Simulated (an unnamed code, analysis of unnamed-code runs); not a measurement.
**Charge state 0 of V_K in K2TiF6 (P-3m1)**

One charge state (0) of a vacancy in K2TiF6 (P-3m1), run in a cell of 54 host atoms with 1 K taken out.

Method: plane-wave PAW DFT, r2SCAN; relaxation and single points of a defect supercell, in the unnamed code.

## 1. Set-up

The cell holds 53 atoms: 11 K, 6 Ti and 36 F. Its edges and angles: a = 9.874 Å, b = 9.874 Å, c = 9.207 Å, α = 90.0°, β = 90.0°, γ = 120.0°. It derives from K2TiF6 (space group P-3m1). Nearest the centre at fractional (0.667, 0.667, 0.650): F44 at 2.79 Å, F37 at 2.79 Å, F41 at 2.79 Å, F50 at 2.87 Å, F51 at 2.87 Å, F46 at 2.87 Å, F47 at 2.87 Å, F49 at 2.87 Å.

The host's dielectric constants go in as inputs: (2.35, 2.35, 2.30) for the electrons alone, (9.46, 9.46, 10.69) with the ions, from a response run on this crystal (DFPT, PBEsol) at that run's own cell.

The cell's shortest repeat is 9.2 Å.

Spin is on, and the cell's moment is fixed at 1 μB.

## 2. Geometry, r2SCAN

Each atom starts 0.05 Å or so off its site in a random direction: a symmetric start keeps its symmetry, and would miss off-centre moves and Jahn–Teller distortions. Forces are taken at the zone centre alone. The electron count is odd, so at least one spin is unpaired; this run locks the moment at 1 μB.

Input file q0_M1.relax_smeared/input.yaml:

```yaml
crystal:
  lattice:
    - [8.55128666, 4.93708766, 0.0]
    - [-8.55128666, 4.93708766, 0.0]
    - [0.0, 0.0, 9.20668918]
  atoms:
    - { symbol: K, position: [0.0, 0.66666667, 0.35013632] }
    - { symbol: K, position: [0.33333333, 0.33333333, 0.35013632] }
    - { symbol: K, position: [0.66666667, 0.0, 0.35013632] }
    - { symbol: K, position: [0.0, 0.33333333, 0.14986368] }
    - { symbol: K, position: [0.33333333, 0.0, 0.14986368] }
    - { symbol: K, position: [0.66666667, 0.66666667, 0.14986368] }
    - { symbol: Ti, position: [0.0, 0.0, 0.0] }
    - { symbol: Ti, position: [0.33333333, 0.66666667, 0.0] }
    - { symbol: Ti, position: [0.66666667, 0.33333333, 0.0] }
    - { symbol: F, position: [0.15759185, 0.0, 0.38673714] }
    - { symbol: F, position: [0.49092518, 0.66666667, 0.38673714] }
    - { symbol: F, position: [0.82425852, 0.33333333, 0.38673714] }
    - { symbol: F, position: [0.0, 0.15759185, 0.38673714] }
    - { symbol: F, position: [0.33333333, 0.82425852, 0.38673714] }
    - { symbol: F, position: [0.66666667, 0.49092518, 0.38673714] }
    - { symbol: F, position: [0.17574148, 0.50907482, 0.38673714] }
    - { symbol: F, position: [0.50907482, 0.17574148, 0.38673714] }
    - { symbol: F, position: [0.84240815, 0.84240815, 0.38673714] }
    - { symbol: F, position: [0.15759185, 0.15759185, 0.11326286] }
    - { symbol: F, position: [0.49092518, 0.82425852, 0.11326286] }
    - { symbol: F, position: [0.82425852, 0.49092518, 0.11326286] }
    - { symbol: F, position: [0.17574148, 0.66666667, 0.11326286] }
    - { symbol: F, position: [0.50907482, 0.33333333, 0.11326286] }
    - { symbol: F, position: [0.84240815, 0.0, 0.11326286] }
    - { symbol: F, position: [0.0, 0.84240815, 0.11326286] }
    - { symbol: F, position: [0.33333333, 0.50907482, 0.11326286] }
    - { symbol: F, position: [0.66666667, 0.17574148, 0.11326286] }
    - { symbol: K, position: [0.0, 0.66666667, 0.85013632] }
    - { symbol: K, position: [0.33333333, 0.33333333, 0.85013632] }
    - { symbol: K, position: [0.66666667, 0.0, 0.85013632] }
    - { symbol: K, position: [0.0, 0.33333333, 0.64986368] }
    - { symbol: K, position: [0.33333333, 0.0, 0.64986368] }
    - { symbol: Ti, position: [0.0, 0.0, 0.5] }
    - { symbol: Ti, position: [0.33333333, 0.66666667, 0.5] }
    - { symbol: Ti, position: [0.66666667, 0.33333333, 0.5] }
    - { symbol: F, position: [0.15759185, 0.0, 0.88673714] }
    - { symbol: F, position: [0.49092518, 0.66666667, 0.88673714] }
    - { symbol: F, position: [0.82425852, 0.33333333, 0.88673714] }
    - { symbol: F, position: [0.0, 0.15759185, 0.88673714] }
    - { symbol: F, position: [0.33333333, 0.82425852, 0.88673714] }
    - { symbol: F, position: [0.66666667, 0.49092518, 0.88673714] }
    - { symbol: F, position: [0.17574148, 0.50907482, 0.88673714] }
    - { symbol: F, position: [0.50907482, 0.17574148, 0.88673714] }
    - { symbol: F, position: [0.84240815, 0.84240815, 0.88673714] }
    - { symbol: F, position: [0.15759185, 0.15759185, 0.61326286] }
    - { symbol: F, position: [0.49092518, 0.82425852, 0.61326286] }
    - { symbol: F, position: [0.82425852, 0.49092518, 0.61326286] }
    - { symbol: F, position: [0.17574148, 0.66666667, 0.61326286] }
    - { symbol: F, position: [0.50907482, 0.33333333, 0.61326286] }
    - { symbol: F, position: [0.84240815, 0.0, 0.61326286] }
    - { symbol: F, position: [0.0, 0.84240815, 0.61326286] }
    - { symbol: F, position: [0.33333333, 0.50907482, 0.61326286] }
    - { symbol: F, position: [0.66666667, 0.17574148, 0.61326286] }
  host:
    repeats: [1, 1, 2]
    atoms:
      - { symbol: K, position: [0.0, 0.66666667, 0.70027265] }
      - { symbol: K, position: [0.33333333, 0.33333333, 0.70027265] }
      # ... 25 more atoms of the perfect host
basis:
  ecutwfc: 500
  xc_grid: 2
hamiltonian:
  xc: r2scan
kpoints:
  mp_grid: { grid: [1, 1, 1] }
magnetization:
  spin_polarized: true
  initial_magnetization: 1
  spin_locking: { lock_magnetization: hard }
scf:
  occupations: { method: fermi_dirac, width: 0.01 }
  max_iter: 100
output:
  forces: true
  charged_corrections:
    epsilon: [2.35, 2.35, 2.3]
    static_epsilon: [9.46, 9.46, 10.69]
    defect_position: [0.666667, 0.666667, 0.649864]
relax:
  f_tol: 0.01
  max_steps: 80
  random_displacement: { amplitude: 0.05, seed: 8945 }
checkpoint:
  write: "../q0_M1.relax_smeared.run"
  compress: false
  write_wavefunctions: true
  write_every: 100000
```

Launch:

```sh
dft run input.yaml --threads 4 --pin off --max-ram 7536MiB --backend cpu --events-out ev --progress --plain --runs-dir out
```

Numbers of over 12 decimals in the logs are rounded to 6 here.

Log:

```text
[... repeated set-up lines and file paths are left out, and long positions are rounded to six places ...]
Warning: This run holds its total moment fixed (magnetization.spin_locking.lock_magnetization: hard) and mixes its density by anderson or broyden (scf.mixing.algorithm, typed or taken by auto). [...]
Engine: dft, aarch64-unknown-linux-gnu
Pseudopotentials: kind: paw
Pseudopotential: K, paw, valence charge 9, recommended cutoff 500 eV (meta_gga), K.paw
Pseudopotential: Ti, paw, valence charge 12, recommended cutoff 500 eV (meta_gga), Ti.paw
Pseudopotential: F, paw, valence charge 7, recommended cutoff 500 eV (meta_gga), F.paw
Functional definition: r2SCAN
  parameter k0 = 0.174
  parameter k1 = 0.065
  parameter a1 = 4.9479
  exchange = r2scan_x(k0 = k0, k1 = k1, a1 = a1)
  correlation = r2scan_c
Crystal: 53 atoms, lattice volume = 777.384 Å³
Basis set: ecut = 500 eV, 19725 PW (Γ), exchange–correlation on 150×150×144 points (8 copies of the dense FFT grid, shifted against one another)
Bands: 265, of which v1, the nominal top of the filled ones, is band 212 counted from 1 (211 counted from 0)
Symmetry: 1 space group operations
k-points: 1
Non-local potential: K, projectors of the file, l = 0: 3, l = 1: 2, l = 2: 2
Non-local potential: Ti, projectors of the file, l = 0: 3, l = 1: 2, l = 2: 3, l = 3: 1
Non-local potential: F, projectors of the file, l = 0: 2, l = 1: 2, l = 2: 1
PAW form: soft (Blöchl's): semilocal exchange-correlation on the pseudo side does not see the compensation charge
PAW frozen core: K, regenerated for the run's functional (the file was generated under x = pbe(κ = 0.804, μ = 0.219515), c = pbe(β = 0.066725))
PAW frozen core: Ti, regenerated for the run's functional (the file was generated under x = pbe(κ = 0.804, μ = 0.219515), c = pbe(β = 0.066725))
PAW frozen core: F, regenerated for the run's functional (the file was generated under x = pbe(κ = 0.804, μ = 0.219515), c = pbe(β = 0.066725))
PAW one-centre angular grid: K, 302 points (default); XC on 160 Gauss nodes
PAW one-centre angular grid: Ti, 590 points (default); XC on 160 Gauss nodes
PAW one-centre angular grid: F, 302 points (default); XC on 160 Gauss nodes
Initial density: superposition of atomic densities (chi_scale 0.1, normalization cell, long waves kept (reshape's long-wave potential 0.43 eV rms))
Starting moments: Σ|m| = 1 μB on 53 of 53 sites
Initial wavefunctions: pseudopotential atomic-orbital guess
Functional: x = r2scan, c = r2scan; τ floored in thin density (d = 2e-4 eV/Å³)
SCF iter   1: F=—  HF=-61231.939209 eV  |F-HF|=—  |Δ(HF+E_count)|=         —  Δρ=5.59e-2 (↑5.39e-2 ↓5.59e-2)  dr2=9.84e1  dr2_τ=6.30e-1  dr2_m=1.35e-1  M=1.000 μB ∫|m|=1.032 μB  β_m=1.00  ethr=3.10e-3  ⟨swp⟩=6.0  Hψ=2220  notcnv=0  defer=44
preconditioner: auto → Kerker (q_TF=auto, 2.465 Å⁻¹)  [metal: Δε(μ)=0.011 eV  Ē_g=14.481 eV  σ=0.010 eV  W_gap=0.26  n_scr=198 (ndim 8)  ℏωp=25.0 eV  f_vac=0.027  D(μ)=52.59/eV (n_scr^D=586)]
spin=Collinear: Kerker preconditioning applied to the charge; magnetization (m = ρ↑ − ρ↓) channel mixes plain (no charge-response kernel on spin).
SCF iter   2: F=—  HF=-61214.463541 eV  |F-HF|=—  |Δ(HF+E_count)|=    1.75e1  Δρ=2.87e-2 (↑2.80e-2 ↓2.87e-2)  dr2=3.91e1  dr2_τ=2.97e-1  dr2_m=1.50e-2  M=1.000 μB ∫|m|=1.113 μB  β_m=1.00  ethr=3.10e-3  ⟨swp⟩=3.0  Hψ=950  notcnv=0  defer=88  κ⁻¹=1.0e0(r=1)
SCF iter   3: F=—  HF=-61216.773284 eV  |F-HF|=—  |Δ(HF+E_count)|=    2.31e0  Δρ=1.41e-2 (↑1.41e-2 ↓1.41e-2)  dr2=1.35e1  dr2_τ=3.40e-2  dr2_m=1.28e-3  M=1.000 μB ∫|m|=1.173 μB  β_m=1.00  ethr=3.10e-3  ⟨swp⟩=3.0  Hψ=942  notcnv=0  defer=88  κ⁻¹=3.4e-2(r=2)
SCF iter   4: F=—  HF=-61222.698375 eV  |F-HF|=—  |Δ(HF+E_count)|=    5.93e0  Δρ=9.56e-3 (↑9.56e-3 ↓9.55e-3)  dr2=8.20e0  dr2_τ=1.85e-2  dr2_m=3.81e-4  M=1.000 μB ∫|m|=1.170 μB  β_m=1.00  ethr=3.10e-3  ⟨swp⟩=2.0  Hψ=628  notcnv=0  defer=88  κ⁻¹=1.5e-2(r=3)
SCF iter   5: F=—  HF=-61223.302564 eV  |F-HF|=—  |Δ(HF+E_count)|=   6.04e-1  Δρ=6.53e-3 (↑6.51e-3 ↓6.53e-3)  dr2=3.99e0  dr2_τ=1.60e-2  dr2_m=2.16e-4  M=1.000 μB ∫|m|=1.185 μB  β_m=1.00  ethr=1.94e-3  ⟨swp⟩=3.0  Hψ=846  notcnv=0  defer=88  κ⁻¹=1.4e-3(r=4)
SCF iter   6: F=—  HF=-61222.053457 eV  |F-HF|=—  |Δ(HF+E_count)|=    1.25e0  Δρ=4.03e-3 (↑3.60e-3 ↓4.03e-3)  dr2=1.10e0  dr2_τ=7.17e-3  dr2_m=7.79e-3  M=1.000 μB ∫|m|=1.216 μB  β_m=1.00  ethr=9.42e-4  ⟨swp⟩=3.0  Hψ=802  notcnv=0  defer=88  κ⁻¹=1.5e-4(r=5)
SCF iter   7: F=—  HF=-61222.312799 eV  |F-HF|=—  |Δ(HF+E_count)|=         —  Δρ=3.84e-3 (↑3.18e-3 ↓3.84e-3)  dr2=8.28e-1  dr2_τ=4.71e-3  dr2_m=5.13e-3  M=1.000 μB ∫|m|=1.199 μB  β_m=1.00  ethr=2.59e-4  ⟨swp⟩=2.0  Hψ=623  notcnv=0  defer=93  κ⁻¹=1.5e-4(r=5)
SCF iter   8: F=—  HF=-61222.473963 eV  |F-HF|=—  |Δ(HF+E_count)|=   1.61e-1  Δρ=3.03e-3 (↑2.62e-3 ↓3.03e-3)  dr2=6.71e-1  dr2_τ=2.68e-3  dr2_m=1.64e-3  M=1.000 μB ∫|m|=1.197 μB  β_m=1.00  ethr=1.96e-4  ⟨swp⟩=2.0  Hψ=543  notcnv=0  defer=93  κ⁻¹=1.3e-4(r=6)
SCF iter   9: F=—  HF=-61222.556032 eV  |F-HF|=—  |Δ(HF+E_count)|=         —  Δρ=1.86e-3 (↑1.83e-3 ↓1.86e-3)  dr2=2.99e-1  dr2_τ=1.45e-3  dr2_m=1.63e-3  M=1.000 μB ∫|m|=1.203 μB  β_m=1.00  ethr=1.59e-4  ⟨swp⟩=3.0  Hψ=980  notcnv=0  defer=93
Mixer restart at iter 9: flushing history
SCF iter  10: F=—  HF=-61222.580810 eV  |F-HF|=—  |Δ(HF+E_count)|=   2.48e-2  Δρ=1.50e-3 (↑1.40e-3 ↓1.50e-3)  dr2=2.39e-1  dr2_τ=8.13e-4  dr2_m=6.90e-4  M=1.000 μB ∫|m|=1.200 μB  β_m=1.00  ethr=7.06e-5  ⟨swp⟩=4.0  Hψ=632  notcnv=0  defer=91  κ⁻¹=1.0e0(r=1)
SCF iter  11: F=—  HF=-61222.595005 eV  |F-HF|=—  |Δ(HF+E_count)|=   1.42e-2  Δρ=1.10e-3 (↑9.74e-4 ↓1.10e-3)  dr2=7.79e-2  dr2_τ=3.24e-4  dr2_m=3.45e-4  M=1.000 μB ∫|m|=1.194 μB  β_m=1.00  ethr=5.64e-5  ⟨swp⟩=4.0  Hψ=981  notcnv=0  defer=91  κ⁻¹=6.9e-3(r=2)
SCF iter  12: F=—  HF=-61222.599664 eV  |F-HF|=—  |Δ(HF+E_count)|=   4.66e-3  Δρ=7.80e-4 (↑6.35e-4 ↓7.80e-4)  dr2=1.99e-2  dr2_τ=1.44e-4  dr2_m=3.28e-4  M=1.000 μB ∫|m|=1.194 μB  β_m=1.00  ethr=1.84e-5  ⟨swp⟩=4.5  Hψ=859  notcnv=0  defer=91  κ⁻¹=2.4e-3(r=3)
SCF iter  13: F=—  HF=-61222.605116 eV  |F-HF|=—  |Δ(HF+E_count)|=   5.45e-3  Δρ=3.94e-4 (↑3.53e-4 ↓3.94e-4)  dr2=6.27e-3  dr2_τ=4.86e-5  dr2_m=5.94e-5  M=1.000 μB ∫|m|=1.192 μB  β_m=1.00  ethr=4.72e-6  ⟨swp⟩=4.0  Hψ=965  notcnv=0  defer=87  κ⁻¹=2.0e-3(r=4)
SCF iter  14: F=—  HF=-61222.607152 eV  |F-HF|=—  |Δ(HF+E_count)|=   2.04e-3  Δρ=3.22e-4 (↑2.15e-4 ↓3.22e-4)  dr2=1.96e-3  dr2_τ=2.58e-5  dr2_m=1.06e-4  M=1.000 μB ∫|m|=1.191 μB  β_m=1.00  ethr=1.48e-6  ⟨swp⟩=3.0  Hψ=781  notcnv=0  defer=87  κ⁻¹=1.8e-3(r=5)
[...]
SCF iter   6: F=—  HF=-61223.334643 eV  |F-HF|=—  |Δ(HF+E_count)|=   8.87e-7  Δρ=6.40e-6 (↑6.16e-6 ↓6.40e-6)  dr2=8.68e-7  dr2_τ=1.96e-8  dr2_m=2.25e-9  M=1.000 μB ∫|m|=1.213 μB  β_m=1.00  ethr=7.62e-10  ⟨swp⟩=3.0  Hψ=903  notcnv=0  defer=70  κ⁻¹=7.8e-5(r=5)
SCF iter   7: F=—  HF=-61223.334643 eV  |F-HF|=—  |Δ(HF+E_count)|=   2.93e-7  Δρ=3.60e-6 (↑3.05e-6 ↓3.60e-6)  dr2=2.13e-7  dr2_τ=4.73e-9  dr2_m=6.86e-9  M=1.000 μB ∫|m|=1.213 μB  β_m=1.00  ethr=2.05e-10  ⟨swp⟩=2.5  Hψ=782  notcnv=0  defer=70  κ⁻¹=1.7e-5(r=6)
SCF iter   8: F=—  HF=-61223.334643 eV  |F-HF|=—  |Δ(HF+E_count)|=   8.82e-8  Δρ=2.64e-6 (↑2.13e-6 ↓2.64e-6)  dr2=9.94e-8  dr2_τ=1.88e-9  dr2_m=1.56e-9  M=1.000 μB ∫|m|=1.213 μB  β_m=1.00  ethr=5.04e-11  ⟨swp⟩=2.5  Hψ=767  notcnv=0  defer=70  κ⁻¹=2.6e-6(r=7)
SCF iter   9: F=—  HF=-61223.334643 eV  |F-HF|=—  |Δ(HF+E_count)|=   3.76e-8  Δρ=9.23e-7 (↑7.92e-7 ↓9.23e-7)  dr2=1.69e-8  dr2_τ=2.00e-10  dr2_m=6.83e-10  M=1.000 μB ∫|m|=1.213 μB  β_m=1.00  ethr=2.35e-11  ⟨swp⟩=2.0  Hψ=905  notcnv=0  defer=70  κ⁻¹=3.3e-7(r=8)
SCF iter  10: F=—  HF=-61223.334643 eV  |F-HF|=—  |Δ(HF+E_count)|=   5.01e-9  Δρ=1.37e-6 (↑4.98e-7 ↓1.37e-6)  dr2=1.53e-8  dr2_τ=3.71e-10  dr2_m=3.16e-9  M=1.000 μB ∫|m|=1.213 μB  β_m=1.00  ethr=3.99e-12  ⟨swp⟩=1.0  Hψ=1372  notcnv=0  κ⁻¹=6.1e-6(r=8)
SCF iter  11: F=—  HF=-61223.334643 eV  |F-HF|=—  |Δ(HF+E_count)|=   1.00e-9  Δρ=1.51e-6 (↑3.02e-7 ↓1.51e-6)  dr2=1.61e-8  dr2_τ=3.03e-10  dr2_m=3.58e-9  M=1.000 μB ∫|m|=1.213 μB  β_m=1.00  ethr=3.61e-12  ⟨swp⟩=2.0  Hψ=960  notcnv=0  κ⁻¹=7.4e-6(r=8)
SCF iter  12: F=—  HF=-61223.334643 eV  |F-HF|=—  |Δ(HF+E_count)|=  6.40e-10  Δρ=8.16e-7 (↑1.70e-7 ↓8.16e-7)  dr2=4.46e-9  dr2_τ=7.38e-11  dr2_m=9.17e-10  M=1.000 μB ∫|m|=1.213 μB  β_m=1.00  ethr=3.61e-12  ⟨swp⟩=2.0  Hψ=891  notcnv=0  κ⁻¹=2.4e-5(r=8)
SCF iter  13: F=-61223.334643 eV  HF=-61223.334643 eV  |F-HF|=7.86e-10  |Δ(HF+E_count)|=  1.46e-11  Δρ=4.78e-7 (↑1.12e-7 ↓4.78e-7)  dr2=1.50e-9  dr2_τ=2.10e-11  dr2_m=2.81e-10  M=1.000 μB ∫|m|=1.213 μB  ethr=1.05e-12  ⟨swp⟩=2.0  Hψ=913  notcnv=0
the starting moments were not kept: 6 of 53 ended reversed and 0 kept their direction, counting a site from 0.1 of the cell's largest site moment. [...]
SCF 6 converged in 13 iterations: F = -61223.334643 eV  dr2 = 1.50e-9
relax step   6: F+E_penalty+E_count = -61223.33464314 eV  Δ(F+E_penalty+E_count) = -9.488e-5 eV  max|allowed force component| = 3.190e-3 eV/Å  Δτ_max = 0.0052 Å  (13 SCF iters, accepted)
NSCF: frozen V_eff on 1 k-points
the band table was solved once a step of the walk had ended and its energy, with any forces and stress, was formed, with the checks that follow a solve (2057 applications of the Hamiltonian). They found nothing against the state; [...]
iter 1 solved again at ethr=1.00e-12 eV; its pass at ethr=3.10e-3 eV (dr2=2.38e-10 eV) is discarded
SCF iter   1: F=—  HF=-61223.334643 eV  |F-HF|=—  |Δ(HF+E_count)|=         —  Δρ=2.02e-7 (↑1.04e-7 ↓2.02e-7)  dr2=2.73e-10  dr2_τ=5.53e-12  dr2_m=3.59e-11  M=1.000 μB ∫|m|=1.213 μB  β_m=1.00  ethr=1.00e-12  ⟨swp⟩=2.0  Hψ=1881  notcnv=0
SCF iter   2: F=-61223.334643 eV  HF=-61223.334643 eV  |F-HF|=5.68e-10  |Δ(HF+E_count)|=  1.60e-10  Δρ=3.75e-7 (↑1.12e-7 ↓3.75e-7)  dr2=1.06e-9  dr2_τ=1.21e-11  dr2_m=1.38e-10  M=1.000 μB ∫|m|=1.213 μB  ethr=1.00e-12  ⟨swp⟩=1.0  Hψ=1068  notcnv=0
the starting moments were not kept: 6 of 53 ended reversed and 0 kept their direction, counting a site from 0.1 of the cell's largest site moment. [...]
SCF 7 converged in 2 iterations: F = -61223.334643 eV  dr2 = 1.06e-9
NSCF: frozen V_eff on 1 k-points
the band table was solved once a step of the walk had ended and its energy, with any forces and stress, was formed, with the checks that follow a solve (1626 applications of the Hamiltonian). They found nothing against the state; [...]
SCF converged after 2 iterations
Stability not checked: this state was not tested for a lower state beside it, because the mixer in use, unlike msr1, does not test its closes by its own steps (another_mixer; see scf.mixing.algorithm and scf.lower_state_search)
Magnetization: 1.0000 μB (212.0000 up, 211.0000 down)
Absolute magnetization: 1.2133 μB (∫|ρ↑−ρ↓|, with the PAW one-centre terms)
Spin contamination: 0.0010 ħ² per cell (⟨S²⟩ above its minimum at these occupations)
Per-site moments (μB) at R_I (Å): [(-0.000481623, 1.143699), (-0.000481265, 1.143603), (-0.000480322, 1.143907), [... 50 left out ...]
Free energy (F): -61223.334643 eV
Harris-Foulkes:  -61223.334643 eV  (|F-HF|=5.68e-10)
Internal energy: -61223.327245 eV  (E = F + TS)
E sigma→0 (E₀):  -61223.330944 eV
Entropy (-TS):   -0.007398 eV (-0.140 meV/atom)
Fermi energy:    0.768328 (↑ 3.455930, ↓ 0.768323) eV
--- Per-component energies (eV) ---
  E_band       = -4490.664240
  E_kinetic    = 11916.238794
  E_local      = -37133.226391  (includes V_loc(G=0)·N_el)
  E_nonlocal   = 2755.042891
  E_hartree    = 14172.715869
  E_xc         = -4899.045900
  E_vxc        = -7056.334397  (∫ρ·V_xc dr)
  E_paw        = -22286.709646  (= ΣΔE_a)
  E_vpaw       = -3808.770660  (= ΣTr[D̂ρ^β])
  E_aug_tail   = 0.036767  (compensation charges beyond the density's cutoff)
  E_vtau       = 490.916842  (kinetic-family band-sum trace: ∫τ·v_τ [+ j·A + Jᵃ·Aᵃ] dr)
  E_ewald      = -25743.570756
  E_core_change = -4.808874  (= ΣΔE_core)
  E_smearing   = -0.007398  (= −TS)
  E_closure    = 0.000000  (closes the sum)
  Σ components = -61223.334643   (vs F -61223.334643, Δ=0.00e0)
--- Forces (eV/Å), atoms counted from 1 ---
  atom   1  K     -0.00057131    -0.00059339     0.00047667
  atom   2  K     -0.00074167     0.00016510     0.00083654
  [... 12 atoms left out ...]
  atom  15  F     -0.00088158     0.00000519    -0.00034579
  [... 21 atoms left out ...]
  atom  37  F      0.00030581     0.00052540    -0.00065387
  [... 3 atoms left out ...]
  atom  41  F     -0.00016598     0.00042890     0.00053179
  [... 2 atoms left out ...]
  atom  44  F     -0.00161204    -0.00070204    -0.00069074
  [... 1 atom left out ...]
  atom  46  F     -0.00032740    -0.00013212    -0.00073553
  atom  47  F     -0.00074341     0.00004085     0.00002774
  [... 1 atom left out ...]
  atom  49  F      0.00009762    -0.00066352    -0.00096942
  atom  50  F      0.00095314    -0.00056149    -0.00022378
  atom  51  F      0.00120852    -0.00031175     0.00034962
  atom  52  F      0.00056377     0.00047523     0.00000411
  [... 1 atom left out ...]
  max |Σ_I F_I| component: 8.01e-4 eV/Å
--- Band table (eV) ---
  k-point 0 ↑: bands = ["-56.5623", "-56.5623", "-56.5622", "-56.5372", [... 257 left out ...] "13.2680", "13.2681", "13.3108", "13.4639"]
  k-point 0 ↓: bands = ["-56.5764", "-56.5764", "-56.5763", "-56.5463", [... 257 left out ...] "13.2732", "13.2732", "13.3143", "13.4694"]
--- Relaxed structure (6 steps of the walk, 6 accepted, 0 SCFs on fresh bases) ---
  F+E_penalty+E_count = -61223.33464314 eV   max|allowed force component| = 3.190e-3 eV/Å
  atoms:
    - { symbol: K, position: [-0.002866, 0.666590, 0.353083] }
    - { symbol: K, position: [0.335966, 0.335951, 0.353050] }
    [... 12 atoms left out ...]
    - { symbol: F, position: [0.666584, 0.484267, 0.380507] }
    [... 21 atoms left out ...]
    - { symbol: F, position: [0.485436, 0.666481, 0.892136] }
    [... 3 atoms left out ...]
    - { symbol: F, position: [0.666497, 0.485440, 0.891820] }
    [... 2 atoms left out ...]
    - { symbol: F, position: [0.847625, 0.847476, 0.892153] }
    [... 1 atom left out ...]
    - { symbol: F, position: [0.485660, 0.828560, 0.610681] }
    - { symbol: F, position: [0.828836, 0.485623, 0.610501] }
    [... 1 atom left out ...]
    - { symbol: F, position: [0.504432, 0.323543, 0.610678] }
    - { symbol: F, position: [0.847337, 0.009584, 0.610631] }
    - { symbol: F, position: [0.009525, 0.847362, 0.610552] }
    - { symbol: F, position: [0.323377, 0.504184, 0.610422] }
    [... 1 atom left out ...]
```

It took 4.4 min on 4 threads of Arm Neoverse V1, shared host; peak memory 2.2 GiB.

The steps of the relaxation:

| step | energy less that of the first step (eV) | largest force component (eV/Å) |
| --- | --- | --- |
| 1 | 0.0000 | 1.8634 |
| 2 | -0.5230 | 0.8075 |
| 3 | -0.7078 | 0.1707 |
| 4 | -0.7227 | 0.1007 |
| 5 | -0.7247 | 0.0129 |
| 6 | -0.7248 | 0.0032 |

The atoms that moved most (Å, from the sites as typed, ahead of the random displacement):

```csv
atom,dx,dy,dz,length
K28,-0.135,-0.078,-0.093,0.182
K29,0.000,0.156,-0.092,0.181
K30,0.135,-0.078,-0.092,0.181
F47,0.085,-0.002,-0.026,0.089
F52,-0.043,-0.072,-0.027,0.088
F11,-0.056,-0.033,-0.059,0.088
F18,0.000,0.065,-0.059,0.088
F15,0.057,-0.032,-0.058,0.087
```

The largest force component ends at 0.0032 eV/Å, within the tolerance of 0.01 eV/Å. The energy fell by 0.72 eV, counted from the randomly displaced start.

Neighbours of the ideal centre at the end:

```csv
atom,distance (Å)
F41,2.857
F44,2.858
F37,2.859
F51,2.956
F46,2.956
F50,2.956
F49,2.958
F47,2.959
F52,2.959
```

(Part 1 of 2 ends here.)

[Logs are printed without paths, hosts, clocks, repeated set-up lines and the standing remarks that a program may print on its own settings, such as how far it seeks lower states.]

[Hosts, paths, dates, database ids (printed as entryN), source tags and the programs' standing remarks are cut or masked in the printed files.]

[A defect's name tells the site on which it was built; relaxed atoms can leave that site.]

[For some hosts the program warned that the k-mesh of the response run may be too coarse for force constants and the static dielectric constant; such warnings are not shown here.]
